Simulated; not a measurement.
Records of electronic-structure calculations.

```yaml
crystal:
  lattice:
    - [5.1808658, 0.0, 0.0]
    - [0.0, 3.1385338, 0.0]
    - [-2.1003348, 0.0, 7.5585265]
  atoms:
    - { symbol: Li, position: [0.72932002, 0.5, 0.67416604] }
    - { symbol: Li, position: [0.5, 0.5, 0.0] }
    - { symbol: Li, position: [0.27067998, 0.5, 0.32583396] }
    - { symbol: Sn, position: [0.76494313, 0.0, 0.33907696] }
    - { symbol: Sn, position: [0.23505687, 0.0, 0.66092304] }
    - { symbol: Sn, position: [0.0, 0.0, 0.0] }
basis:
  ecutwfc: 420
  xc_grid: 2
hamiltonian:
  xc: pbesol
  pseudopotentials: { kind: paw, paw: { folder: soft_1 }, xc_functional: pbe }
kpoints:
  mp_grid: { grid: [8, 12, 5] }
scf:
  occupations: { method: fermi_dirac, width: 0.05 }
  max_iter: 150
output:
  forces: true
  stress: true
relax:
  f_tol: 0.01
  max_steps: 60
  cell: {}
checkpoint:
  write: "../pbesol.run"
  compress: false
  write_wavefunctions: false
  write_every: 100000
# title: The energy per atom of LiSn (P2/m)
# method: plane-wave PAW DFT, PBEsol; relaxation of a reference phase for chemical potentials; PAW set soft_1
# program: unnamed code
# settings: cutoff 420 eV, 8×12×5 k-mesh, smearing width 0.05 eV, PAW set soft 1
# cost: 1 run, 37 s in all on 4 threads of Arm Neoverse V1, shared host (the runs of this entry)
# formation energy from Li (bcc) and Sn (alpha-Sn (diamond)): -0.376 eV/atom
# volume per atom, start and end: 20.48 and 19.98 Å³
# cell vectors at the end, lengths: 5.092, 3.178, 7.683 Å
```

Measured cost of this study's runs, whether or not they are used above (cell relaxation, PBEsol, cutoff 420 eV), all on 2 threads of Arm Neoverse V2, shared host:

| formula | atoms | k-mesh | wall time |
| --- | --- | --- | --- |
| Li | 1 | 15×15×15 | 2.5 s |
| Sn | 2 | 10×10×10 | 6.6 s |

[Logs are printed without paths, hosts, clocks, repeated set-up lines and the standing remarks that a program may print on its own settings, such as how far it seeks lower states.]

[Hosts, paths, dates, database ids (printed as entryN), source tags and the programs' standing remarks are cut or masked in the printed files.]
